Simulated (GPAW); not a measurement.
## How SnO2 (Cassiterite) absorbs and reflects light

Wanted: where SnO2 (Cassiterite) starts to absorb, how strongly, and its refractive index.

Method: DFT, LDA, plane-wave PAW (GPAW data sets), scalar-relativistic, RPA, optical limit, in GPAW 26.7.0.

## (1) Starting point

The structure is tetragonal, space group P4_2/mnm (No. 136). Conventional cell: a = 4.738 Å, b = 4.738 Å, c = 3.187 Å, α = 90.00°, β = 90.00°, γ = 90.00°. Sn has 6 O at 2.05 to 2.06 Å nearest. Nearest to O lie 3 Sn at 2.05 to 2.06 Å. Farther neighbours and most contacts between anions are not listed.

## (2) Ground state

The self-consistent density comes first; it also tells whether there is a gap, which decides the occupations and the need for a Drude term.

This step: DFT, LDA, plane-wave PAW (GPAW data sets), scalar-relativistic, ground state (GPAW 26.7.0).

Contents of gs.py:

```python
from ase import Atoms
from ase.dft.bandgap import bandgap
from gpaw import GPAW, PW, FermiDirac

atoms = Atoms(['Sn', 'Sn', 'O', 'O', 'O', 'O'],
              cell=[[4.738000000000, 0.000000000000, 0.000000000000],
                    [0.000000000000, 4.738000000000, 0.000000000000],
                    [0.000000000000, 0.000000000000, 3.186500000000]],
              scaled_positions=[[0.500000000000, 0.500000000000, 0.500000000000],
                                [0.000000000000, 0.000000000000, 0.000000000000],
                                [0.807100000000, 0.192900000000, 0.500000000000],
                                [0.692900000000, 0.692900000000, 0.000000000000],
                                [0.192900000000, 0.807100000000, 0.500000000000],
                                [0.307100000000, 0.307100000000, 0.000000000000]],
              pbc=[True, True, True])
atoms.calc = GPAW(mode=PW(500), xc='LDA', kpts={'size': (5, 5, 7), 'gamma': True},
                  occupations=FermiDirac(0.05), maxiter=150, txt='gs.txt')
print('energy (eV)', atoms.get_potential_energy())
print('Fermi level (eV)', atoms.calc.get_fermi_level())
print('valence electrons', atoms.calc.get_number_of_electrons())
print('gap (eV)', bandgap(atoms.calc, output=None)[0])
print('direct gap (eV)', bandgap(atoms.calc, direct=True, output=None)[0])
atoms.calc.write('gs.gpw')
```

Command:

```console
OMP_NUM_THREADS=1 python gs.py
```

Numbers of over 12 decimals in the logs are rounded to 6 here.

Output:

```text
__  _  _
 | _ |_)|_||  |
 |__||  | ||/\| - 26.7.0

Versions:
  Python: 3.12.14
  ASE:    3.29.0
  Numpy:  2.5.5
  Scipy:  1.18.1
  Libxc:  7.0.0

Input parameters:
  mode=PW(ecut=500.0),
  kpts=MonkhorstPack(size=(5, 5, 7), gamma=True),
  maxiter=150,
  occupations=Occupations(name='fermi-dirac', width=0.05, fixmagmom=False),
  xc=XC(name='LDA')

Diagonalizing LCAO Hamiltonian
Converting LCAO to pw mode
    .-----------.
   /|           |
  / |           |
 *  | O         |
 |  .---Sn-O----.
 | /       O   /
 |/   O       /
 Sn----------*

Atoms  # Å, Bohr magnetons
|   | symbol |        x |        y |        z |    initial magnetic moments |
| 0 |     Sn | 2.369000 | 2.369000 | 1.593250 | ( 0.0000,  0.0000,  0.0000) |
| 1 |     Sn | 0.000000 | 0.000000 | 0.000000 | ( 0.0000,  0.0000,  0.0000) |
| 2 |      O | 3.824040 | 0.913960 | 1.593250 | ( 0.0000,  0.0000,  0.0000) |
| 3 |      O | 3.282960 | 3.282960 | 0.000000 | ( 0.0000,  0.0000,  0.0000) |
| 4 |      O | 0.913960 | 3.824040 | 1.593250 | ( 0.0000,  0.0000,  0.0000) |
| 5 |      O | 1.455040 | 1.455040 | 0.000000 | ( 0.0000,  0.0000,  0.0000) |

Unit cell  # Å
| periodic |        x |        y |        z |  lengths |    angles |
|      yes | 4.738000 | 0.000000 | 0.000000 | 4.738000 | 90.000000 |
|      yes | 0.000000 | 4.738000 | 0.000000 | 4.738000 | 90.000000 |
|      yes | 0.000000 | 0.000000 | 3.186500 | 3.186500 | 90.000000 |

Number of symmetries: 8
Symmetry operations  # r_c * U_cc + t_c -> r_c
|   | kind |            matrix            |
| 0 |  E   |  1, 0, 0,  0, 1, 0,  0, 0, 1 |
| 1 |  σ   |  1, 0, 0,  0, 1, 0,  0, 0,-1 |
| 2 |  σ   |  0, 1, 0,  1, 0, 0,  0, 0, 1 |
| 3 |  C2  |  0, 1, 0,  1, 0, 0,  0, 0,-1 |
| 4 |  σ   |  0,-1, 0, -1, 0, 0,  0, 0, 1 |
| 5 |  C2  |  0,-1, 0, -1, 0, 0,  0, 0,-1 |
| 6 |  C2  | -1, 0, 0,  0,-1, 0,  0, 0, 1 |
| 7 |  i   | -1, 0, 0,  0,-1, 0,  0, 0,-1 |

BZ-sampling:
  Number of BZ points: 175
  Number of IBZ points: 36

  Monkhorst-Pack size: [5, 5, 7]
  Monkhorst-Pack shift: [0, 0, 0]

K-points  # in reciprocal-cell coordinates
|     |                                coordinates |     weight |
|   0 | (  0.00000000,   0.00000000,   0.00000000) | 0.00571429 |
|   1 | (  0.00000000,   0.00000000,   0.14285714) | 0.01142857 |
|   2 | (  0.00000000,   0.00000000,   0.28571429) | 0.01142857 |
|   3 | (  0.00000000,   0.00000000,   0.42857143) | 0.01142857 |
|   4 | (  0.20000000,  -0.20000000,   0.00000000) | 0.01142857 |
|   5 | (  0.20000000,  -0.20000000,   0.14285714) | 0.02285714 |
|   6 | (  0.20000000,  -0.20000000,   0.28571429) | 0.02285714 |
|   7 | (  0.20000000,  -0.20000000,   0.42857143) | 0.02285714 |
|   8 | (  0.20000000,   0.00000000,   0.00000000) | 0.02285714 |
|   9 | (  0.20000000,   0.00000000,   0.14285714) | 0.04571429 |
| ... |                                            |            |
|  35 | (  0.40000000,   0.40000000,   0.42857143) | 0.02285714 |

Plane wave coefficients: 1843
Cutoff: 500.0 eV

Spin-components: 1 (collinear spins)
Bands:           34
Projectors:      32
Spin-degeneracy: 2
Datatype:        complex128

Parallelization:
  kpt:    1
  domain: 1
  band:   1

Density:
  Valence electrons: 52.0
  Components: 1
  Grid points: [25 25 18]
  Charge: 0.0  # |e|

Potential:
  Grid points: [25 25 18]

species:
  Sn:
    name:    Tin
    id:
    Z:       50.0
    valence: 14
    core:    36
    charge:  0.0  # [|e|]
    compensation charges:
      type: gauss
      rc: 0.38  # [Å]
      lmax: 2
    cutoffs:
      filter: 2.23  # [Å]
      core: 2.35  # [Å]
    projectors
    | kind |    occ | energy [eV] | rcut [Å] |
    |   5s |  2.000 |     -10.799 |    1.201 |
    |   5p |  2.000 |      -3.869 |    1.270 |
    |   4d | 10.000 |     -25.910 |    1.185 |
    |    s |        |      16.413 |    1.201 |
    |    p |        |      23.342 |    1.270 |
    |    d |        |       1.302 |    1.185 |

    Using partial waves for Sn as LCAO basis

  O:
    name:    Oxygen
    id:
    Z:       8.0
    valence: 6
    core:    2
    charge:  0.0  # [|e|]
    compensation charges:
      type: gauss
      rc: 0.21  # [Å]
      lmax: 2
    cutoffs:
      filter: 1.17  # [Å]
      core: 0.83  # [Å]
    projectors
    | kind |    occ | energy [eV] | rcut [Å] |
    |   2s |  2.000 |     -23.752 |    0.688 |
    |   2p |  4.000 |      -9.195 |    0.598 |
    |    s |        |       3.459 |    0.688 |
    |    p |        |      18.016 |    0.598 |
    |    d |        |       0.000 |    0.619 |

    Using partial waves for O as LCAO basis

Reference energy: -343842.805895  # eV

eigensolver:
  PPCG
  Converge bands: occupied
  niter=2

density mixing:
  MSR1-Mixer
  Pratt-step length: 0.05
  Maximum mixing coefficient: 0.75
  Old densities: 10
  SVD Regularization: 0.005
  Good broyden scale: 1.0
  Trust region scale: 1.0
  Backstep threshold: 4.0
  History deletion threshold: 6.0
  Fourier metric: weight=20.0, sigma=0.015

occupation numbers:
  Fermi-Dirac:
    width: 0.0500  # eV

poisson solver:
  ecut: 4000.0  # eV

xc functional:
  name: None

convergence criteria:
- Maximum [total energy] change in last 3 cyles: 0.0005 eV / valence electron
- Maximum integral of absolute [dens]ity change: 0.0001 electrons / valence electron
- Maximum integral of absolute [eigenst]ate change: 4e-08 eV^2 / valence electron
maximum number of iterations: 150

SCF iterations
|iter     |      energy | eigst |  dens |
|iter:   1||  -47.585848 | +0.17 |       |
|iter:   2||  -46.195894 | -1.36 | -0.90 |
|iter:   3||  -42.257747 | -0.48 | -0.95 |
|iter:   4||  -42.202478 | -2.90 | -1.52 |
|iter:   5||  -42.190124 | -3.45 | -1.84 |
|iter:   6||  -42.190240c| -4.77 | -2.98 |
|iter:   7||  -42.190236c| -4.85 | -3.35 |
|iter:   8||  -42.190224c| -5.85 | -3.56 |
|iter:   9||  -42.190224c| -7.59c| -4.47c|

Converged in 9 steps
SCF loop duration: 35.893 s (3.988 s/step)
Energy contributions relative to reference atoms: (reference = -343842.805895)

Energy contributions:
  Kinetic:          57.055871
  Coulomb:         -47.692966
  Zero:             -0.687477
  External:          0.000000
  Xc:              -50.865652
  Entropy:          -0.000000
  Spinorbit:         0.000000
  ----------------------------
  Free energy:     -42.190224
  Extrapolated:    -42.190224

dipole moment: (-15.613589, -15.613589, -28.382240)  # |e|*Ang

Fermi level: 6.287
Eigenvalues  # (at kpt = [0.000, 0.000, 0.000])
| band index |      eig [eV] | occ [0-2] |
|          0 |       -15.270 |     2.000 |
|        ... |               |           |
|         18 |         2.551 |     2.000 |
|         19 |         3.609 |     2.000 |
|         20 |         3.758 |     2.000 |
|         21 |         4.486 |     2.000 |
|         22 |         4.486 |     2.000 |
|         23 |         4.916 |     2.000 |
|         24 |         4.916 |     2.000 |
|         25 |         5.716 |     2.000 |
|         26 |         6.849 |     0.000 |
|         27 |        11.649 |     0.000 |
|         28 |        11.822 |     0.000 |
|         29 |        11.822 |     0.000 |
|         30 |        15.837 |     0.000 |
|         31 |        16.039 |     0.000 |
|         32 |        17.571 |     0.000 |
|         33 |        20.719 |     0.000 |

Gap: 1.133 eV
Transition (v -> c):
  (s=0, k=0, n=25, [0.00, 0.00, 0.00]) -> (s=0, k=0, n=26, [0.00, 0.00, 0.00])
No difference between direct/indirect transitions

--- standard output ---
energy (eV) -42.190224
Fermi level (eV) 6.287170
valence electrons 52.0
gap (eV) 1.132899
direct gap (eV) 1.132899
```

It took 41 s on 1 thread of Arm Neoverse V1, shared host; peak memory 0.19 GiB.

Read-outs, printed or worked out from the files:

- energy: -42.19 eV
- Fermi energy: 6.287 eV
- gap on the k-mesh: 1.133 eV
- direct gap on the mesh: 1.133 eV
- electrons: 52

There is a gap, 1.13 eV on this mesh (points off the mesh can give less), so no carriers' term is needed.

## (3) Bands for the response

At the fixed density, many empty bands are solved on the mesh of the response, since the spectrum sums over them.

This step: DFT, LDA, plane-wave PAW (GPAW data sets), scalar-relativistic, bands at fixed density (GPAW 26.7.0).

Contents of nscf.py:

```python
from ase.dft.bandgap import bandgap
from gpaw import GPAW, FermiDirac

calc = GPAW('gs.gpw').fixed_density(kpts={'size': (7, 7, 9), 'gamma': True}, nbands=66, convergence={'bands': 60},
                                    occupations=FermiDirac(0.001), txt='nscf.txt')
print('gap (eV)', bandgap(calc, output=None)[0])
print('direct gap (eV)', bandgap(calc, direct=True, output=None)[0])
print('top band over the Fermi level (eV)', min(calc.get_eigenvalues(kpt=k)[59] for k in range(len(calc.get_ibz_k_points()))) - calc.get_fermi_level())
calc.write('full.gpw', mode='all')
```

Command:

```console
OMP_NUM_THREADS=1 python nscf.py
```

Output:

```text
Diagonalizing LCAO Hamiltonian
Converting LCAO to pw mode
convergence criteria:
- Maximum integral of absolute [eigenst]ate change: 4e-08 eV^2 / valence electron
maximum number of iterations: 150

SCF iterations
|iter     |      energy | eigst |  dens |
|iter:   1||             | +3.17 |       |
|iter:   2||             | +1.98 |       |
|iter:   3||             | +0.81 |       |
|iter:   4||             | -0.27 |       |
|iter:   5||             | -0.98 |       |
|iter:   6||             | -1.63 |       |
|iter:   7||             | -2.19 |       |
|iter:   8||             | -2.80 |       |
|iter:   9||             | -3.38 |       |
|iter:  10||             | -3.98 |       |
|iter:  11||             | -4.57 |       |
|iter:  12||             | -5.17 |       |
|iter:  13||             | -5.74 |       |
|iter:  14||             | -6.19 |       |
|iter:  15||             | -6.54 |       |
|iter:  16||             | -6.86 |       |
|iter:  17||             | -7.14 |       |
|iter:  18||             | -7.43c|       |
SCF steps: 18
  __  _  _
 | _ |_)|_||  |
 |__||  | ||/\| - 26.7.0

Versions:
  Python: 3.12.14
  ASE:    3.29.0
  Numpy:  2.5.5
  Scipy:  1.18.1
  Libxc:  7.0.0

Input parameters:
  mode=PW(ecut=500.0),
  convergence={'bands': 60},
  gpts=array([25, 25, 18]),
  kpts=MonkhorstPack(size=(7, 7, 9), gamma=True),
  maxiter=150,
  nbands=66,
  occupations=Occupations(name='fermi-dirac', width=0.001, fixmagmom=False),
  parallel={},
  xc=XC(name='LDA')

--- standard output ---
gap (eV) 1.132899
direct gap (eV) 1.132899
top band over the Fermi level (eV) 29.965886
```

Elapsed: 4.8 min, on 1 thread; peak memory 0.35 GiB.

## (4) Dielectric function, RPA

Local fields let the induced charge screen the field inside the cell, which as a rule lowers ε, most along directions where the density is uneven.

This step: DFT, LDA, plane-wave PAW (GPAW data sets), scalar-relativistic, RPA, optical limit (GPAW 26.7.0).

Contents of df.py:

```python
from gpaw.response.df import DielectricFunction

df = DielectricFunction('full.gpw', frequencies={'type': 'nonlinear', 'domega0': 0.03, 'omega2': 8},
                        ecut=50,
                        eta=0.15,
                        nbands=60,
                        txt='df.txt')
for direction in ['x', 'z']:
    df.get_dielectric_function(xc='RPA', direction=direction, filename=f'df_{direction}.csv')
```

Command:

```console
OMP_NUM_THREADS=1 python df.py
```

Output:

```text
Using integrator: PointIntegrator
NonLinearFrequencyDescriptor(from 0.000 to 53.918 eV, 475 points)
Nonperiodic BCs:  [False False False]
Using integrator: PointIntegrator
NonLinearFrequencyDescriptor(from 0.000 to 53.918 eV, 475 points)
Nonperiodic BCs:  [False False False]

Calculating chi0 body with:
    Ground state adapter containing:
    Number of spins: 1
    Number of kpoints: 441
    Number of irreducible kpoints: 80
    Number of completely occupied states: 26
    Number of partially occupied states: 26

    Linear response parametrization:
    q_c: [0.0, 0.0, 0.0]
    Number of frequency points: 475
    Planewave cutoff: 50.0
    Number of bands: 60
    Number of planewaves: 63
    Broadening (eta): 0.15

Integrating chi0 body.

Symmetries of q_c:
    Direct symmetries (Uq -> q): 8
    Indirect symmetries (TUq -> q): 0
In total 8 allowed symmetries.

80 groups of equivalent kpoints. 81.859410% reduction.

Integral kind: spectral function

Calculating chi0 optical extensions with:
    Ground state adapter containing:
    Number of spins: 1
    Number of kpoints: 441
    Number of irreducible kpoints: 80
    Number of completely occupied states: 26
    Number of partially occupied states: 26

    Linear response parametrization:
    Number of frequency points: 475
    Planewave cutoff: 50.0
    Number of bands: 60
    Number of planewaves: 63
    Broadening (eta): 0.15
Integrating chi0 head and wings.

Symmetries of q_c:
    Direct symmetries (Uq -> q): 8
    Indirect symmetries (TUq -> q): 0
In total 8 allowed symmetries.

80 groups of equivalent kpoints. 81.859410% reduction.

Integral kind: spectral function wings
```

Wall time 48 s (1 thread); peak memory 0.32 GiB.

Numbers from this step:

* electronic dielectric constant ε∞, mean over x, y and z (by symmetry where fewer were run): 4.422

Sum at mesh points, not converged in k; values under the direct gap are tails of Lorentzian lines. Table of Im ε by photon energy; read off at these points:

| photon energy (eV) | E ∥ x | E ∥ z |
| --- | --- | --- |
| 0.00 | 0 | 0 |
| 0.50 | 0.0181 | 0.0114 |
| 1.00 | 0.0450 | 0.0244 |
| 1.50 | 0.125 | 0.0417 |
| 2.00 | 0.636 | 0.0705 |
| 2.50 | 0.959 | 0.150 |
| 3.00 | 1.35 | 0.545 |
| 3.50 | 1.15 | 0.789 |
| 4.00 | 1.17 | 1.61 |
| 4.50 | 1.56 | 1.99 |
| 5.00 | 1.71 | 1.85 |
| 5.50 | 1.62 | 2.70 |
| 6.00 | 2.99 | 3.02 |
| 6.50 | 3.48 | 3.93 |
| 6.82 | 4.15 | 3.47 |
| 7.00 | 3.81 | 3.50 |
| 7.50 | 2.94 | 5.46 |
| 8.00 | 2.62 | 6.85 |
| 8.50 | 2.82 | 7.14 |
| 8.70 | 3.64 | 7.93 |
| 8.77 | 3.80 | 7.77 |
| 9.00 | 3.35 | 5.93 |
| 9.50 | 4.07 | 4.31 |
| 9.62 | 4.20 | 4.62 |
| 10.00 | 3.61 | 4.14 |
| 10.50 | 3.29 | 3.31 |
| 11.00 | 2.42 | 2.41 |
| 11.40 | 2.91 | 2.54 |
| 11.50 | 2.79 | 2.41 |
| 12.00 | 2.09 | 1.76 |
| 12.50 | 2.42 | 2.05 |
| 13.00 | 2.78 | 2.45 |
| 13.50 | 3.13 | 3.07 |

The reflectivity at normal incidence has structure finer than the step of the table below, so its rows give means over 0.5 eV, whole bins alone (the curve runs from 0 to 14.0 eV). Peaks (eV: height): E ∥ x 2.39: 15.0, 6.82: 20.7, 8.77: 19.2, 9.68: 21.6, 11.48: 17.0; E ∥ z 8.89: 37.3, 10.45: 31.1.

Sum at mesh points, not converged in k. The reflectivity at normal incidence by photon energy; means over each step:

| photon energy (eV) | E ∥ x (%) | E ∥ z (%) |
| --- | --- | --- |
| 0.5 | 12.4 | 13.4 |
| 1.0 | 12.8 | 13.6 |
| 1.5 | 13.6 | 13.9 |
| 2.0 | 14.0 | 14.6 |
| 2.5 | 14.7 | 15.6 |
| 3.0 | 14.3 | 17.1 |
| 3.5 | 13.5 | 17.1 |
| 4.0 | 13.6 | 17.3 |
| 4.5 | 14.4 | 18.1 |
| 5.0 | 14.5 | 18.0 |
| 5.5 | 16.3 | 19.5 |
| 6.0 | 18.2 | 19.7 |
| 6.5 | 19.5 | 21.1 |
| 7.0 | 19.1 | 21.3 |
| 7.5 | 14.6 | 25.7 |
| 8.0 | 13.8 | 28.5 |
| 8.5 | 16.3 | 31.6 |
| 9.0 | 18.1 | 35.1 |
| 9.5 | 20.4 | 27.2 |
| 10.0 | 19.9 | 29.3 |
| 10.5 | 18.8 | 29.5 |
| 11.0 | 14.7 | 21.8 |
| 11.5 | 15.9 | 20.9 |
| 12.0 | 12.1 | 14.1 |
| 12.5 | 12.7 | 11.8 |
| 13.0 | 14.6 | 13.9 |
| 13.5 | 17.0 | 18.3 |

Sum at mesh points, not converged in k; values under the direct gap are tails of Lorentzian lines. Im ε, E ∥ x against photon energy; read off at these points:

| photon energy (eV) | without local fields | with local fields |
| --- | --- | --- |
| 0.00 | 0 | 0 |
| 0.50 | 0.0181 | 0.0181 |
| 1.00 | 0.0449 | 0.0450 |
| 1.50 | 0.124 | 0.125 |
| 2.00 | 0.629 | 0.636 |
| 2.50 | 0.948 | 0.959 |
| 3.00 | 1.32 | 1.35 |
| 3.50 | 1.13 | 1.15 |
| 4.00 | 1.15 | 1.17 |
| 4.50 | 1.54 | 1.56 |
| 5.00 | 1.65 | 1.71 |
| 5.50 | 1.63 | 1.62 |
| 6.00 | 2.98 | 2.99 |
| 6.50 | 3.69 | 3.48 |
| 6.76 | 4.39 | 4.11 |
| 6.82 | 4.38 | 4.15 |
| 7.00 | 3.96 | 3.81 |
| 7.50 | 2.90 | 2.94 |
| 8.00 | 2.73 | 2.62 |
| 8.50 | 2.97 | 2.82 |
| 8.77 | 3.93 | 3.80 |
| 9.00 | 3.46 | 3.35 |
| 9.50 | 4.37 | 4.07 |
| 9.62 | 4.47 | 4.20 |
| 10.00 | 3.86 | 3.61 |
| 10.50 | 3.30 | 3.29 |
| 11.00 | 2.53 | 2.42 |
| 11.40 | 3.10 | 2.91 |
| 11.50 | 2.95 | 2.79 |
| 12.00 | 2.26 | 2.09 |
| 12.50 | 2.81 | 2.42 |
| 13.00 | 3.42 | 2.78 |
| 13.50 | 3.77 | 3.13 |

The loss function −Im 1/ε at q → 0 has structure finer than the step of the table below, so its rows give means over 0.25 eV, whole bins alone (the curve runs from 0 to 14.0 eV). Peaks (eV: height): E ∥ x 7.612: 0.211, 10.955: 0.337, 11.710: 0.363; E ∥ z 12.023: 0.540.

Sum at mesh points, not converged in k; values under the direct gap are tails of Lorentzian lines. Loss function −Im 1/ε at q → 0 against energy loss; means over each step:

| energy loss (eV) | E ∥ x | E ∥ z |
| --- | --- | --- |
| 0.25 | 4.6e-4 | 2.6e-4 |
| 0.50 | 9.6e-4 | 5.3e-4 |
| 0.75 | 0.00154 | 8.1e-4 |
| 1.00 | 0.00229 | 0.00111 |
| 1.25 | 0.00344 | 0.00144 |
| 1.50 | 0.00586 | 0.00181 |
| 1.75 | 0.0148 | 0.00226 |
| 2.00 | 0.0269 | 0.00285 |
| 2.25 | 0.0221 | 0.00376 |
| 2.50 | 0.0375 | 0.00539 |
| 2.75 | 0.0443 | 0.00973 |
| 3.00 | 0.0575 | 0.0172 |
| 3.25 | 0.0606 | 0.0345 |
| 3.50 | 0.0593 | 0.0269 |
| 3.75 | 0.0601 | 0.0388 |
| 4.00 | 0.0580 | 0.0512 |
| 4.25 | 0.0577 | 0.0411 |
| 4.50 | 0.0672 | 0.0545 |
| 4.75 | 0.0684 | 0.0593 |
| 5.00 | 0.0733 | 0.0555 |
| 5.25 | 0.0660 | 0.0577 |
| 5.50 | 0.0583 | 0.0665 |
| 5.75 | 0.0751 | 0.0726 |
| 6.00 | 0.0965 | 0.0784 |
| 6.25 | 0.101 | 0.0731 |
| 6.50 | 0.108 | 0.0861 |
| 6.75 | 0.133 | 0.0916 |
| 7.00 | 0.170 | 0.0851 |
| 7.25 | 0.193 | 0.0785 |
| 7.50 | 0.201 | 0.0857 |
| 7.75 | 0.178 | 0.0982 |
| 8.00 | 0.162 | 0.105 |
| 8.25 | 0.152 | 0.117 |
| 8.50 | 0.137 | 0.120 |
| 8.75 | 0.153 | 0.127 |
| 9.00 | 0.176 | 0.168 |
| 9.25 | 0.169 | 0.224 |
| 9.50 | 0.181 | 0.227 |
| 9.75 | 0.213 | 0.214 |
| 10.00 | 0.241 | 0.240 |
| 10.25 | 0.257 | 0.254 |
| 10.50 | 0.279 | 0.293 |
| 10.75 | 0.322 | 0.368 |
| 11.00 | 0.324 | 0.405 |
| 11.25 | 0.284 | 0.377 |
| 11.50 | 0.317 | 0.417 |
| 11.75 | 0.358 | 0.486 |
| 12.00 | 0.347 | 0.525 |
| 12.25 | 0.296 | 0.437 |
| 12.50 | 0.283 | 0.380 |
| 12.75 | 0.270 | 0.345 |
| 13.00 | 0.263 | 0.322 |
| 13.25 | 0.265 | 0.301 |
| 13.50 | 0.253 | 0.292 |
| 13.75 | 0.253 | 0.309 |

From ε follow the optical constants at some laser and lamp lines:

| wavelength (nm) | n x | k x | R (%) x | 1/α x | n z | k z | R (%) z | 1/α z |
| --- | --- | --- | --- | --- | --- | --- | --- | --- |
| 1550 | 2.10 | 0.008 | 12.6 | 16 µm | 2.16 | 0.004 | 13.5 | 28 µm |
| 1064 | 2.12 | 0.014 | 12.9 | 6.0 µm | 2.17 | 0.007 | 13.7 | 12 µm |
| 800 | 2.17 | 0.033 | 13.7 | 1.9 µm | 2.19 | 0.010 | 14.0 | 6.4 µm |
| 532 | 2.24 | 0.143 | 14.8 | 295 nm | 2.27 | 0.024 | 15.1 | 1.7 µm |
| 405 | 2.14 | 0.312 | 14.0 | 103 nm | 2.42 | 0.134 | 17.4 | 241 nm |
| 365 | 2.09 | 0.315 | 13.4 | 92 nm | 2.32 | 0.198 | 16.1 | 147 nm |
| 308 | 2.13 | 0.278 | 13.7 | 88 nm | 2.30 | 0.328 | 16.4 | 75 nm |

Below the direct gap, k and the depth come from the tails of the Lorentzian lines, not from transitions.

Rows near the edge hang on the gap, which this functional as a rule makes too small, and phonon-assisted absorption is left out.

## (5) What came out

* electronic dielectric constant ε∞, mean over x, y and z (by symmetry where fewer were run) (RPA): 4.42

What this shows: At this level (LDA, RPA) SnO2 has a mean ε∞ = 4.42 and n = 2.10 at 1550 nm (E ∥ x). On the mesh the gap is 1.13 eV and the least direct gap 1.13 eV. Local fields change the static value along x from 4.43 to 4.33 (-2 %). The static values by axis are 4.33 (x), 4.62 (z). Excitons and phonon-assisted transitions are missing; LDA gaps are as a rule too small, which pulls the onset down and ε∞ up. Spin-orbit coupling is left out although heavy atoms are present. In this version of GPAW the matrix elements of the optical limit are incomplete, which can lower ε − 1 by up to a tenth where first-row anions or d states rule, and shift it by more in d metals. The sum runs over mesh points 0.22 Å⁻¹ apart with no interpolation, so peaks are partly noise of the mesh; over so small a direct gap single mesh points weigh heavily, so ε∞, n and their changes from run to run can be far off.

[Machine, clock and banner lines and Python warnings are left out of the logs.]

[Logs are printed without paths, hosts, clocks, repeated set-up lines and the standing remarks that a program may print on its own settings, such as how far it seeks lower states.]

[Hosts, paths, dates, database ids (printed as entryN), source tags and the programs' standing remarks are cut or masked in the printed files.]
